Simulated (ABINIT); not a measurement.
# W (Tungsten): phonons and their coupling to the electrons

Aim: phonons of metallic W (Tungsten) and how strongly they couple to the electrons.

Method: DFT LDA, scalar-relativistic, plane waves, PseudoDojo norm-conserving pseudopotentials, in ABINIT 10.8.3.

Report form: the programs' logs are mostly left out.

### Step 1. The structure

The structure is cubic, space group Im-3m (No. 229). Conventional cell: a = 3.165 Å, b = 3.165 Å, c = 3.165 Å, α = 90.00°, β = 90.00°, γ = 90.00°. Nearest to W lie 8 W at 2.74 Å.

### Step 2. A first look

A first run with smearing and empty bands tells whether the crystal has a gap, which decides between fixed occupations and smearing later on.

probe.abi reads:

```
# ground state
tolvrs 1.0d-08
prtden 1
prtwf 1

# basis, mesh and filling
ecut 29.0
ngkpt 8 8 8
nshiftk 1
shiftk 0.0 0.0 0.0
istwfk *1
occopt 7
tsmear 0.005
nband 13
nstep 100
diemac 9.0
prtebands 0
prtgsr 0

# cell and atoms
acell 3*1.0 Angstrom
rprim 
    -1.582345 1.582345 1.582345
    1.582345 -1.582345 1.582345
    1.582345 1.582345 -1.582345
ntypat 1
znucl 74
natom 1
typat 1
xred 
    0.0 0.0 0.0
pp_dirpath "./pseudo"
pseudos "W.upf"
```

Started as:

```
$ OMP_NUM_THREADS=1 mpirun -n 4 abinit probe.abi > probe.log
```

Run time: 3.8 s. Hardware: 4 MPI ranks of Intel Xeon Platinum 8375C at 2.90GHz (Ice Lake), shared host.

Read from the output:

```
volume per atom   : 15.85 Å³
pressure          : -9.945 GPa
gap on the k-mesh : 0 eV
```

No gap opens on this mesh, so smearing is kept; the printed pressure holds the stress of the finite basis too.

### Step 3. Relaxation

The harmonic expansion needs vanishing forces, and a free crystal bears no stress, so cell and atoms are brought to rest. Stress is more sensitive to the basis than forces are: the last 3 Ha under the cutoff are smoothed with ecutsm, and the cutoff is raised above that of the later runs.

relax.abi reads:

```
# relaxation
ionmov 2
optcell 2
dilatmx 1.08
ntime 40
tolmxf 1.0d-05
tolvrs 1.0d-14
prtwf 0
prtden 0
chksymtnons 0

# basis, mesh and filling
ecut 36.0
ecutsm 3.0
ngkpt 12 12 12
nshiftk 1
shiftk 0.0 0.0 0.0
istwfk *1
occopt 7
tsmear 0.01
nband 13
nstep 100
diemac 1000000.0
prtebands 0
prtgsr 0

# cell and atoms
acell 3*1.0 Angstrom
rprim 
    -1.582345 1.582345 1.582345
    1.582345 -1.582345 1.582345
    1.582345 1.582345 -1.582345
ntypat 1
znucl 74
natom 1
typat 1
xred 
    0.0 0.0 0.0
pp_dirpath "./pseudo"
pseudos "W.upf"
```

Started as:

```
$ OMP_NUM_THREADS=1 mpirun -n 4 abinit relax.abi > relax.log
```

The job ended after 28 s (4 MPI ranks).

Step by step:

```tsv
step	energy less that of the first step (eV)	largest force (eV/Å)	volume (Å³)
1	0.0000	0.0000	15.85
2	-0.0153	0.0000	15.38
3	-0.0153	0.0000	15.36
4	-0.0153	0.0000	15.36
```

```tsv
conventional cell, symmetrised	before	after	change
a (Å)	3.165	3.132	-1.0 %
b (Å)	3.165	3.132	-1.0 %
c (Å)	3.165	3.132	-1.0 %
volume (Å³/atom)	15.85	15.36	-3.1 %
```

Final coordinates:

```xyz
1
Lattice="-1.5659 1.5659 1.5659 1.5659 -1.5659 1.5659 1.5659 1.5659 -1.5659" Properties=species:S:1:pos:R:3 pbc="T T T"
W     0.0000    0.0000    0.0000
```

Numbers from this step:

```yaml
volume_per_atom: 15.36 Å³
pressure: -2.65e-5 GPa
```

The volume changes by -3.1 % in this run and stands -3.1 % from the first cell.

### Step 4. Ground state

First-order wavefunctions inherit every error of the ground state, hence the very tight tolvrs. Smearing stays on, as the first look found no gap above 0.3 eV.

gs.abi reads:

```
# ground state
tolvrs 1.0d-16
prtden 1
prtwf 1

# basis, mesh and filling
ecut 29.0
ngkpt 12 12 12
nshiftk 1
shiftk 0.0 0.0 0.0
istwfk *1
occopt 7
tsmear 0.01
nband 13
nstep 100
diemac 1000000.0
prtebands 0
prtgsr 0

# cell and atoms
acell 3*1.0 Angstrom
rprim 
    -1.565891494 1.565891494 1.565891494
    1.565891494 -1.565891494 1.565891494
    1.565891494 1.565891494 -1.565891494
ntypat 1
znucl 74
natom 1
typat 1
xred 
    0.0 0.0 0.0
pp_dirpath "./pseudo"
pseudos "W.upf"
```

Started as:

```
$ OMP_NUM_THREADS=1 mpirun -n 4 abinit gs.abi > gs.log
```

It took 7.4 s on 4 MPI ranks.

Read from the output:

```yaml
pressure: -0.8168 GPa
```

The cell stands at -0.82 GPa: the relaxation ran with a smoothed and higher cutoff, and the difference is a stress of the finite basis.

### Step 5. Zone-centre response

At q = 0 one unit cell holds all displacements. The response is solved for single atoms along the cell's directions, and symmetry skips those that follow from others. The crystal is treated as a metal, which screens a static field, so no field response is asked.

dfpt_gamma.abi reads:

```

# common to the responses
getwfk_filepath "gso_WFK"
kptopt 2
nqpt 1
qpt 0.0 0.0 0.0
asr 0
chneut 0

# displacements
rfphon 1
rfatpol 1 1
rfdir 1 1 1
tolvrs 1.0d-10
prtwf 0
prtpot 1

# basis, mesh and filling
ecut 29.0
ngkpt 12 12 12
nshiftk 1
shiftk 0.0 0.0 0.0
istwfk *1
occopt 7
tsmear 0.01
nband 13
nstep 100
diemac 1000000.0
prtebands 0
prtgsr 0

# cell and atoms
acell 3*1.0 Angstrom
rprim 
    -1.565891494 1.565891494 1.565891494
    1.565891494 -1.565891494 1.565891494
    1.565891494 1.565891494 -1.565891494
ntypat 1
znucl 74
natom 1
typat 1
xred 
    0.0 0.0 0.0
pp_dirpath "./pseudo"
pseudos "W.upf"
```

Started as:

```
$ OMP_NUM_THREADS=1 mpirun -n 4 abinit dfpt_gamma.abi > dfpt_gamma.log
```

The job ended after 14 s (4 MPI ranks).

With one atom there are acoustic modes alone, which should vanish; they come out at 1.67 cm⁻¹ in size, the error that the sum rule removes later.

### Step 6. Phonons on a q mesh

Linear response treats each wavevector of the 4×4×4 mesh in the unit cell; the first-order potentials are kept for the electron-phonon matrix elements.

dfpt_q.abi reads:

```
ndtset 7

# wavevectors
qpt1 0.25 0.0 0.0
qpt2 0.5 0.0 0.0
qpt3 0.25 0.25 0.0
qpt4 0.25 0.25 0.25
qpt5 -0.25 0.25 0.25
qpt6 0.5 0.5 0.25
qpt7 0.5 0.5 0.5

# displacements
getwfk_filepath "gso_WFK"
getwfq_filepath "gso_WFK"
kptopt 3
nqpt 1
rfphon 1
rfatpol 1 1
rfdir 1 1 1
tolvrs 1.0d-10
prtwf 0
prtpot 1

# basis, mesh and filling
ecut 29.0
ngkpt 12 12 12
nshiftk 1
shiftk 0.0 0.0 0.0
istwfk *1
occopt 7
tsmear 0.01
nband 13
nstep 100
diemac 1000000.0
prtebands 0
prtgsr 0

# cell and atoms
acell 3*1.0 Angstrom
rprim 
    -1.565891494 1.565891494 1.565891494
    1.565891494 -1.565891494 1.565891494
    1.565891494 1.565891494 -1.565891494
ntypat 1
znucl 74
natom 1
typat 1
xred 
    0.0 0.0 0.0
pp_dirpath "./pseudo"
pseudos "W.upf"
```

Started as:

```
$ OMP_NUM_THREADS=1 mpirun -n 4 abinit dfpt_q.abi > dfpt_q.log
```

Run time: 20 min. Hardware: 4 MPI ranks; 78 min of CPU time.

This step gave:

* lowest mode on the q mesh (acoustic ones at the zone centre apart): 100.2 cm⁻¹

Frequencies (cm⁻¹) before the sum rule at the irreducible wavevectors but Γ, which is solved apart; negative means imaginary. Frequencies by wavevector:

```tsv
q (fractions)	star	mode 1	mode 2	mode 3
0.25 0 0	12	100.2	102.3	164.4
0.5 0 0	6	131.3	152.7	226.1
0.25 0.25 0	24	151.7	170	200.5
0.25 0.25 0.25	2	179.6	179.6	179.6
-0.25 0.25 0.25	6	128.2	128.2	199.4
0.5 0.5 0.25	12	156.6	187	207
0.5 0.5 0.5	1	181.8	181.8	181.8
```

### Step 7. Dispersion

anaddb transforms the dynamical matrices to force constants and back along the path; points of the mesh come back as solved, but for the sum rule and, in polar crystals, the LO-TO term at Γ; the rest is interpolation.

anaddb.abi reads:

```
ddb_filepath "all_DDB"
output_file "anaddb.abo"
outdata_prefix "anaddb"
ifcflag 1
ngqpt 4 4 4
nqshft 1
q1shft 0.0 0.0 0.0
asr 1
chneut 0
dipdip 0
dipquad 0
quadquad 0
enunit 0
eivec 0
nph1l 62
qph1l 
    0.0 0.0 0.0 1.0
    0.05 -0.05 0.05 1.0
    0.1 -0.1 0.1 1.0
    0.15 -0.15 0.15 1.0
    0.2 -0.2 0.2 1.0
    0.25 -0.25 0.25 1.0
    0.3 -0.3 0.3 1.0
    0.35 -0.35 0.35 1.0
    0.4 -0.4 0.4 1.0
    0.45 -0.45 0.45 1.0
    0.5 -0.5 0.5 1.0
    0.45 -0.45 0.5 1.0
    0.4 -0.4 0.5 1.0
    0.35 -0.35 0.5 1.0
    0.3 -0.3 0.5 1.0
    0.25 -0.25 0.5 1.0
    0.2 -0.2 0.5 1.0
    0.15 -0.15 0.5 1.0
    0.1 -0.1 0.5 1.0
    0.05 -0.05 0.5 1.0
    0.0 0.0 0.5 1.0
    0.0 0.0 0.45 1.0
    0.0 0.0 0.4 1.0
    0.0 0.0 0.35 1.0
    0.0 0.0 0.3 1.0
    0.0 0.0 0.25 1.0
    0.0 0.0 0.2 1.0
    0.0 0.0 0.15 1.0
    0.0 0.0 0.1 1.0
    0.0 0.0 0.05 1.0
    0.0 0.0 0.0 1.0
    0.025 0.025 0.025 1.0
    0.05 0.05 0.05 1.0
    0.075 0.075 0.075 1.0
    0.1 0.1 0.1 1.0
    0.125 0.125 0.125 1.0
    0.15 0.15 0.15 1.0
    0.175 0.175 0.175 1.0
    0.2 0.2 0.2 1.0
    0.225 0.225 0.225 1.0
    0.25 0.25 0.25 1.0
    0.275 0.175 0.275 1.0
    0.3 0.1 0.3 1.0
    0.325 0.025 0.325 1.0
    0.35 -0.05 0.35 1.0
    0.375 -0.125 0.375 1.0
    0.4 -0.2 0.4 1.0
    0.425 -0.275 0.425 1.0
    0.45 -0.35 0.45 1.0
    0.475 -0.425 0.475 1.0
    0.5 -0.5 0.5 1.0
    0.25 0.25 0.25 1.0
    0.225 0.225 0.275 1.0
    0.2 0.2 0.3 1.0
    0.175 0.175 0.325 1.0
    0.15 0.15 0.35 1.0
    0.125 0.125 0.375 1.0
    0.1 0.1 0.4 1.0
    0.075 0.075 0.425 1.0
    0.05 0.05 0.45 1.0
    0.025 0.025 0.475 1.0
    0.0 0.0 0.5 1.0
```

mrgddb.in reads:

```
all_DDB
merged
8
dfpt_gammao_DDB
dfpt_qo_DS1_DDB
dfpt_qo_DS2_DDB
dfpt_qo_DS3_DDB
dfpt_qo_DS4_DDB
dfpt_qo_DS5_DDB
dfpt_qo_DS6_DDB
dfpt_qo_DS7_DDB
```

Started as:

```
$ mrgddb < mrgddb.in > mrgddb.log
$ OMP_NUM_THREADS=1 anaddb anaddb.abi > anaddb.log
```

Run time: 0.68 s. Hardware: 1 thread.

Numbers from this step:

```yaml
lowest_frequency_on_the_path: 0 cm⁻¹
```

Anaddb. Phonon branches along the path, in cm⁻¹:

```tsv
point	branch 1	branch 2	branch 3
Γ	0	0	0
halfway	128	128	199
H	182	182	182
halfway	157	187	207
N	131	153	226
halfway	100	102	164
Γ	0	0	0
halfway	133	133	172
P	180	180	180
halfway	172	195	195
H	182	182	182
jump to P	180	180	180
halfway	164	164	206
N	131	153	226
```

All branches are real along the path.

### Step 8. Density of states

Sums over the zone need many more wavevectors than were solved, so the interpolation is sampled on a dense mesh.

anaddb.abi reads:

```
ddb_filepath "all_DDB"
output_file "anaddb.abo"
outdata_prefix "anaddb"
ifcflag 1
ngqpt 4 4 4
nqshft 1
q1shft 0.0 0.0 0.0
asr 1
chneut 0
dipdip 0
dipquad 0
quadquad 0
prtdos 2
ng2qpt 20 20 20
dosdeltae 4.5563e-06
ntemper 11
temperinc 100.0
tempermin 0.0
```

Started as:

```
$ OMP_NUM_THREADS=1 anaddb anaddb.abi > anaddb.log
```

Wall time 0.84 s (1 thread).

Numbers from this step:

| Quantity | Value |
| --- | --- |
| share of modes beyond 3i cm⁻¹ on the dense interpolated mesh | 0 |
| zero-point energy per atom | 30.1 meV |
| heat capacity at 300 K | 23.68 J/(mol atoms K) |
| vibrational entropy at 300 K | 32.68 J/(mol atoms K) |

Tetrahedra. Phonon density of states against wavenumber; read off at these points:

wavenumber (cm⁻¹), phonon density of states (1/cm⁻¹/cell) and a bar:
```
      0.0     0.0000 
     10.0     0.0000 
     20.0     0.0001 
     30.0     0.0004 
     40.0     0.0007 #
     50.0     0.0011 #
     60.0     0.0017 #
     70.0     0.0025 ##
     80.0     0.0035 ###
     90.0     0.0047 ###
    100.0     0.0063 #####
    110.0     0.0087 ######
    120.0     0.0120 #########
    130.0     0.0187 ##############
    140.0     0.0257 ###################
    150.0     0.0313 #######################
    160.0     0.0386 #############################
    164.0     0.0405 ##############################
    170.0     0.0310 #######################
    180.0     0.0258 ###################
    190.0     0.0147 ###########
    200.0     0.0256 ###################
    210.0     0.0362 ###########################
    220.0     0.0093 #######
    230.0     0.0000
```

Harmonic thermodynamic functions per atom, summed over the density of states scaled to three modes an atom; melting is ignored. Thermodynamic functions:

```tsv
T (K)	F_vib (meV/atom)	S (J/mol-atom/K)	C_V (J/mol-atom/K)
0	30.1	0	0
50	29.85	2.053	5.955
100	26.88	9.731	16.13
200	9.28	23.35	22.21
300	-20.03	32.68	23.68
400	-57.63	39.58	24.22
500	-101.6	45.02	24.48
600	-150.6	49.49	24.62
700	-203.9	53.29	24.7
800	-260.9	56.59	24.76
900	-321.1	59.51	24.8
1000	-384.2	62.13	24.82
```

At 300 K the heat capacity has reached 95 % of the Dulong-Petit value.

### Step 9. Levels on a dense mesh

The coupling is a sum over pairs of states at the Fermi level and needs a much denser mesh than the density does.

nscf.abi reads:

```
# bands on a dense mesh
iscf -2
getden_filepath "gso_DEN"
tolwfr 1.0d-16
nbdbuf 2
prtwf 1

# basis, mesh and filling
ecut 29.0
ngkpt 24 24 24
nshiftk 1
shiftk 0.0 0.0 0.0
istwfk *1
occopt 7
tsmear 0.01
nband 13
nstep 100
diemac 1000000.0
prtebands 0
prtgsr 0

# cell and atoms
acell 3*1.0 Angstrom
rprim 
    -1.565891494 1.565891494 1.565891494
    1.565891494 -1.565891494 1.565891494
    1.565891494 1.565891494 -1.565891494
ntypat 1
znucl 74
natom 1
typat 1
xred 
    0.0 0.0 0.0
pp_dirpath "./pseudo"
pseudos "W.upf"
```

Started as:

```
$ OMP_NUM_THREADS=1 mpirun -n 4 abinit nscf.abi > nscf.log
```

Elapsed: 26 s, on 4 MPI ranks; 1.7 min of CPU time.

### Step 10. Electron-phonon sums

The double-delta sum over the Fermi surface is done by tetrahedra, which need no width.

eph.abi reads:

```
# electron-phonon driver
optdriver 7
eph_task 1
getwfk_filepath "nscfo_WFK"
getddb_filepath "all_DDB"
getdvdb_filepath "all_DVDB"
ddb_ngqpt 4 4 4
eph_intmeth 2
eph_fsewin 0.15
symdynmat 0
dipdip 0
dipquad 0
quadquad 0
ph_ngqpt 12 12 12
ph_nqshift 1
ph_qshift 0.0 0.0 0.0
ph_intmeth 1
ph_smear 3.0 meV
ph_ndivsm 8
ph_nqpath 6
ph_qpath 
    0.0 0.0 0.0
    0.5 -0.5 0.5
    0.0 0.0 0.5
    0.0 0.0 0.0
    0.25 0.25 0.25
    0.5 -0.5 0.5
prtphdos 0

# basis, mesh and filling
ecut 29.0
ngkpt 24 24 24
nshiftk 1
shiftk 0.0 0.0 0.0
istwfk *1
occopt 7
tsmear 0.01
nband 13
nstep 100
diemac 1000000.0
prtebands 0
prtgsr 0

# cell and atoms
acell 3*1.0 Angstrom
rprim 
    -1.565891494 1.565891494 1.565891494
    1.565891494 -1.565891494 1.565891494
    1.565891494 1.565891494 -1.565891494
ntypat 1
znucl 74
natom 1
typat 1
xred 
    0.0 0.0 0.0
pp_dirpath "./pseudo"
pseudos "W.upf"
```

Started as:

```
$ mrgdv merge all_DVDB dfpt_gammao_POT1 dfpt_qo_DS1_POT1 dfpt_qo_DS1_POT2 dfpt_qo_DS2_POT1 dfpt_qo_DS2_POT2 dfpt_qo_DS3_POT1 dfpt_qo_DS3_POT3 dfpt_qo_DS4_POT1 dfpt_qo_DS5_POT1 dfpt_qo_DS6_POT1 dfpt_qo_DS6_POT3 dfpt_qo_DS7_POT1
$ OMP_NUM_THREADS=1 mpirun -n 4 abinit eph.abi > eph.log
```

Wall time 92 s (4 MPI ranks); 6.1 min of CPU time.

This step gave:

- electron-phonon coupling constant: 0.3547
- density of states at the Fermi level: 0.4062 states/eV/cell
- logarithmic mean frequency weighted by the coupling: 222.7 K

Couplings of single modes at the solved wavevectors; frequencies and widths converted from Hartree. Mode couplings:

```tsv
q (fractions)	mode	frequency (cm⁻¹)	lambda	linewidth (GHz)
0.25 0 0	1	100.2	0.1466	6.98
0.25 0 0	2	102.3	0.0814	4.04
0.25 0 0	3	164.4	0.168	21.53
0.5 0 0	1	131.3	0.5083	41.55
0.5 0 0	2	152.6	0.0347	3.83
0.5 0 0	3	226.1	0.2649	64.23
0.25 0.25 0	1	151.7	0.0485	5.29
0.25 0.25 0	2	170	0.0476	6.52
0.25 0.25 0	3	200.5	0.0447	8.53
0.25 0.25 0.25	1	179.6	0.094	14.39
0.25 0.25 0.25	2	179.6	0.094	14.39
0.25 0.25 0.25	3	179.6	0.0856	13.09
-0.25 0.25 0.25	1	128.2	0.1879	14.66
-0.25 0.25 0.25	2	128.2	0.1879	14.66
-0.25 0.25 0.25	3	199.4	0.3447	65.04
0.5 0.5 0.25	1	156.6	0.2465	28.66
0.5 0.5 0.25	2	187	0.1166	19.33
0.5 0.5 0.25	3	207	0.0201	4.09
0.5 0.5 0.5	1	181.8	0.0832	13.04
0.5 0.5 0.5	2	181.8	0.0832	13.04
0.5 0.5 0.5	3	181.8	0.0877	13.75
```

ω_log is not in the output file: it is worked out here from the mode couplings with the weights of the stars. The run also writes an interpolated α²F; it is smeared by 3 meV, which distorts soft spectra, and is not used here.

λ sums to 0.35 on the q mesh, where the acoustic modes at Γ count as zero; the strongest single coupling, 0.51, is that of mode 1 at q = (0.5 0 0) (the Gaussian sums give totals of 0.28 and 0.41).

### Step 11. Coupling on the Fermi surface

The same sum with Gaussians of 0.14 eV shows how far λ hangs on the way of summing.

Changes to eph.abi since step 10:

```diff
@@ -7,3 +7,4 @@
 ddb_ngqpt 4 4 4
-eph_intmeth 2
+eph_intmeth 1
+eph_fsmear 0.005
 eph_fsewin 0.15
```

Started as:

```
$ OMP_NUM_THREADS=1 mpirun -n 4 abinit eph.abi > eph.log
```

The job ended after 4.6 min (4 MPI ranks; 18 min of CPU time).

Numbers from this step:

```
electron-phonon coupling constant                   : 0.2786
logarithmic mean frequency weighted by the coupling : 225.7 K
```

Couplings of single modes at the solved wavevectors; frequencies and widths converted from Hartree. Mode couplings:

```tsv
q (fractions)	mode	frequency (cm⁻¹)	lambda	linewidth (GHz)
0.25 0 0	1	100.2	0.0243	1.16
0.25 0 0	2	102.3	0.0756	3.75
0.25 0 0	3	164.4	0.0837	10.73
0.5 0 0	1	131.3	0.3805	31.11
0.5 0 0	2	152.6	0.0579	6.4
0.5 0 0	3	226.1	0.1698	41.16
0.25 0.25 0	1	151.7	0.061	6.65
0.25 0.25 0	2	170	0.0356	4.88
0.25 0.25 0	3	200.5	0.05	9.53
0.25 0.25 0.25	1	179.6	0.0994	15.21
0.25 0.25 0.25	2	179.6	0.0994	15.21
0.25 0.25 0.25	3	179.6	0.0994	15.21
-0.25 0.25 0.25	1	128.2	0.2072	16.16
-0.25 0.25 0.25	2	128.2	0.2072	16.16
-0.25 0.25 0.25	3	199.4	0.197	37.18
0.5 0.5 0.25	1	156.6	0.195	22.67
0.5 0.5 0.25	2	187	0.108	17.91
0.5 0.5 0.25	3	207	0.0203	4.12
0.5 0.5 0.5	1	181.8	0.1053	16.51
0.5 0.5 0.5	2	181.8	0.1053	16.51
0.5 0.5 0.5	3	181.8	0.1053	16.51
```

ω_log is not in the output file: it is worked out here from the mode couplings with the weights of the stars. The run also writes an interpolated α²F; it is smeared by 3 meV, which distorts soft spectra, and is not used here.

λ sums to 0.28 on the q mesh, where the acoustic modes at Γ count as zero, against 0.35 by tetrahedra; the strongest single coupling, 0.38, is that of mode 1 at q = (0.5 0 0).

### Step 12. Electron-phonon sums

The same sum with Gaussians of 0.27 eV shows how far λ hangs on the way of summing.

Changes to eph.abi since step 11:

```diff
@@ -8,3 +8,3 @@
 eph_intmeth 1
-eph_fsmear 0.005
+eph_fsmear 0.01
 eph_fsewin 0.15
```

Run time: 4.5 min. Hardware: 4 MPI ranks.

Numbers from this step:

| Item | Value |
| --- | --- |
| electron-phonon coupling constant | 0.4112 |
| logarithmic mean frequency weighted by the coupling | 220.7 K |

Couplings of single modes at the solved wavevectors; frequencies and widths converted from Hartree. Mode couplings:

```tsv
q (fractions)	mode	frequency (cm⁻¹)	lambda	linewidth (GHz)
0.25 0 0	1	100.2	0.0622	2.96
0.25 0 0	2	102.3	0.1278	6.34
0.25 0 0	3	164.4	0.0975	12.5
0.5 0 0	1	131.3	0.6594	53.91
0.5 0 0	2	152.6	0.0553	6.11
0.5 0 0	3	226.1	0.1001	24.27
0.25 0.25 0	1	151.7	0.1086	11.85
0.25 0.25 0	2	170	0.0654	8.96
0.25 0.25 0	3	200.5	0.0709	13.52
0.25 0.25 0.25	1	179.6	0.1051	16.08
0.25 0.25 0.25	2	179.6	0.1051	16.08
0.25 0.25 0.25	3	179.6	0.1051	16.08
-0.25 0.25 0.25	1	128.2	0.2485	19.38
-0.25 0.25 0.25	2	128.2	0.2485	19.38
-0.25 0.25 0.25	3	199.4	0.166	31.32
0.5 0.5 0.25	1	156.6	0.3299	38.36
0.5 0.5 0.25	2	187	0.1491	24.72
0.5 0.5 0.25	3	207	0.0574	11.67
0.5 0.5 0.5	1	181.8	0.3525	55.26
0.5 0.5 0.5	2	181.8	0.3525	55.26
0.5 0.5 0.5	3	181.8	0.3525	55.26
```

ω_log is not in the output file: it is worked out here from the mode couplings with the weights of the stars. The run also writes an interpolated α²F; it is smeared by 3 meV, which distorts soft spectra, and is not used here.

λ sums to 0.41 on the q mesh, where the acoustic modes at Γ count as zero, against 0.35 by tetrahedra; the strongest single coupling, 0.66, is that of mode 1 at q = (0.5 0 0).

### Step 13. The ways of summing compared

On a dense enough mesh, tetrahedra and narrow Gaussians give the same coupling.

λ by way of summing:

```tsv
Fermi-surface sums	lambda (q mesh)	ω_log (K)	CPU time (s)
tetrahedra	0.3547	222.7	366.7
Gaussian 0.005 Ha	0.2786	225.7	1109
Gaussian 0.01 Ha	0.4112	220.7	1086
```

An estimate of Tc was made after this but is left out: it hangs exponentially on λ, which these sums or this cell don't settle.

On the q mesh λ spans 0.28 to 0.41, so the value hangs on the way of summing and is not settled.

### Step 14. Outcome

* space group after relaxation: Im-3m
* volume per atom: 15.4 Å³
* q mesh: 4×4×4
* lowest mode on the q mesh (acoustic ones at the zone centre apart): 100.2 cm⁻¹
* zero-point energy per atom: 30.1 meV
* heat capacity at 300 K: 23.7 J/(mol atoms K)
* vibrational entropy at 300 K: 32.7 J/(mol atoms K)
* electron-phonon coupling constant: 0.355
* logarithmic mean frequency weighted by the coupling: 222.7 K
* density of states at the Fermi level: 0.406 states/eV/cell
* imaginary modes on the q mesh: none

In words: These meshes don't fix the electron-phonon coupling of W (Tungsten): λ on the q mesh runs from 0.28 to 0.41 with the way of summing, weak coupling throughout. W (Tungsten) is dynamically stable on the 4×4×4 mesh; its spectrum reaches 226 cm⁻¹. The base run prints -0.82 GPa, mostly the error of a finite basis; the relaxation, with a smoothed and higher cutoff, had brought the cell to rest. These are harmonic frequencies at zero temperature: anharmonic shifts and linewidths and thermal expansion are left out. Spin-orbit coupling is left out, which can matter for the heavy elements here. In a metal the frequencies hang on the k mesh and the smearing, most of all near Kohn anomalies.

[Host names and launcher messages were left out of these logs when they were recorded.]

[Logs are printed without paths, hosts, clocks, repeated set-up lines and the standing remarks that a program may print on its own settings, such as how far it seeks lower states.]

[Hosts, paths, dates, database ids (printed as entryN), source tags and the programs' standing remarks are cut or masked in the printed files.]
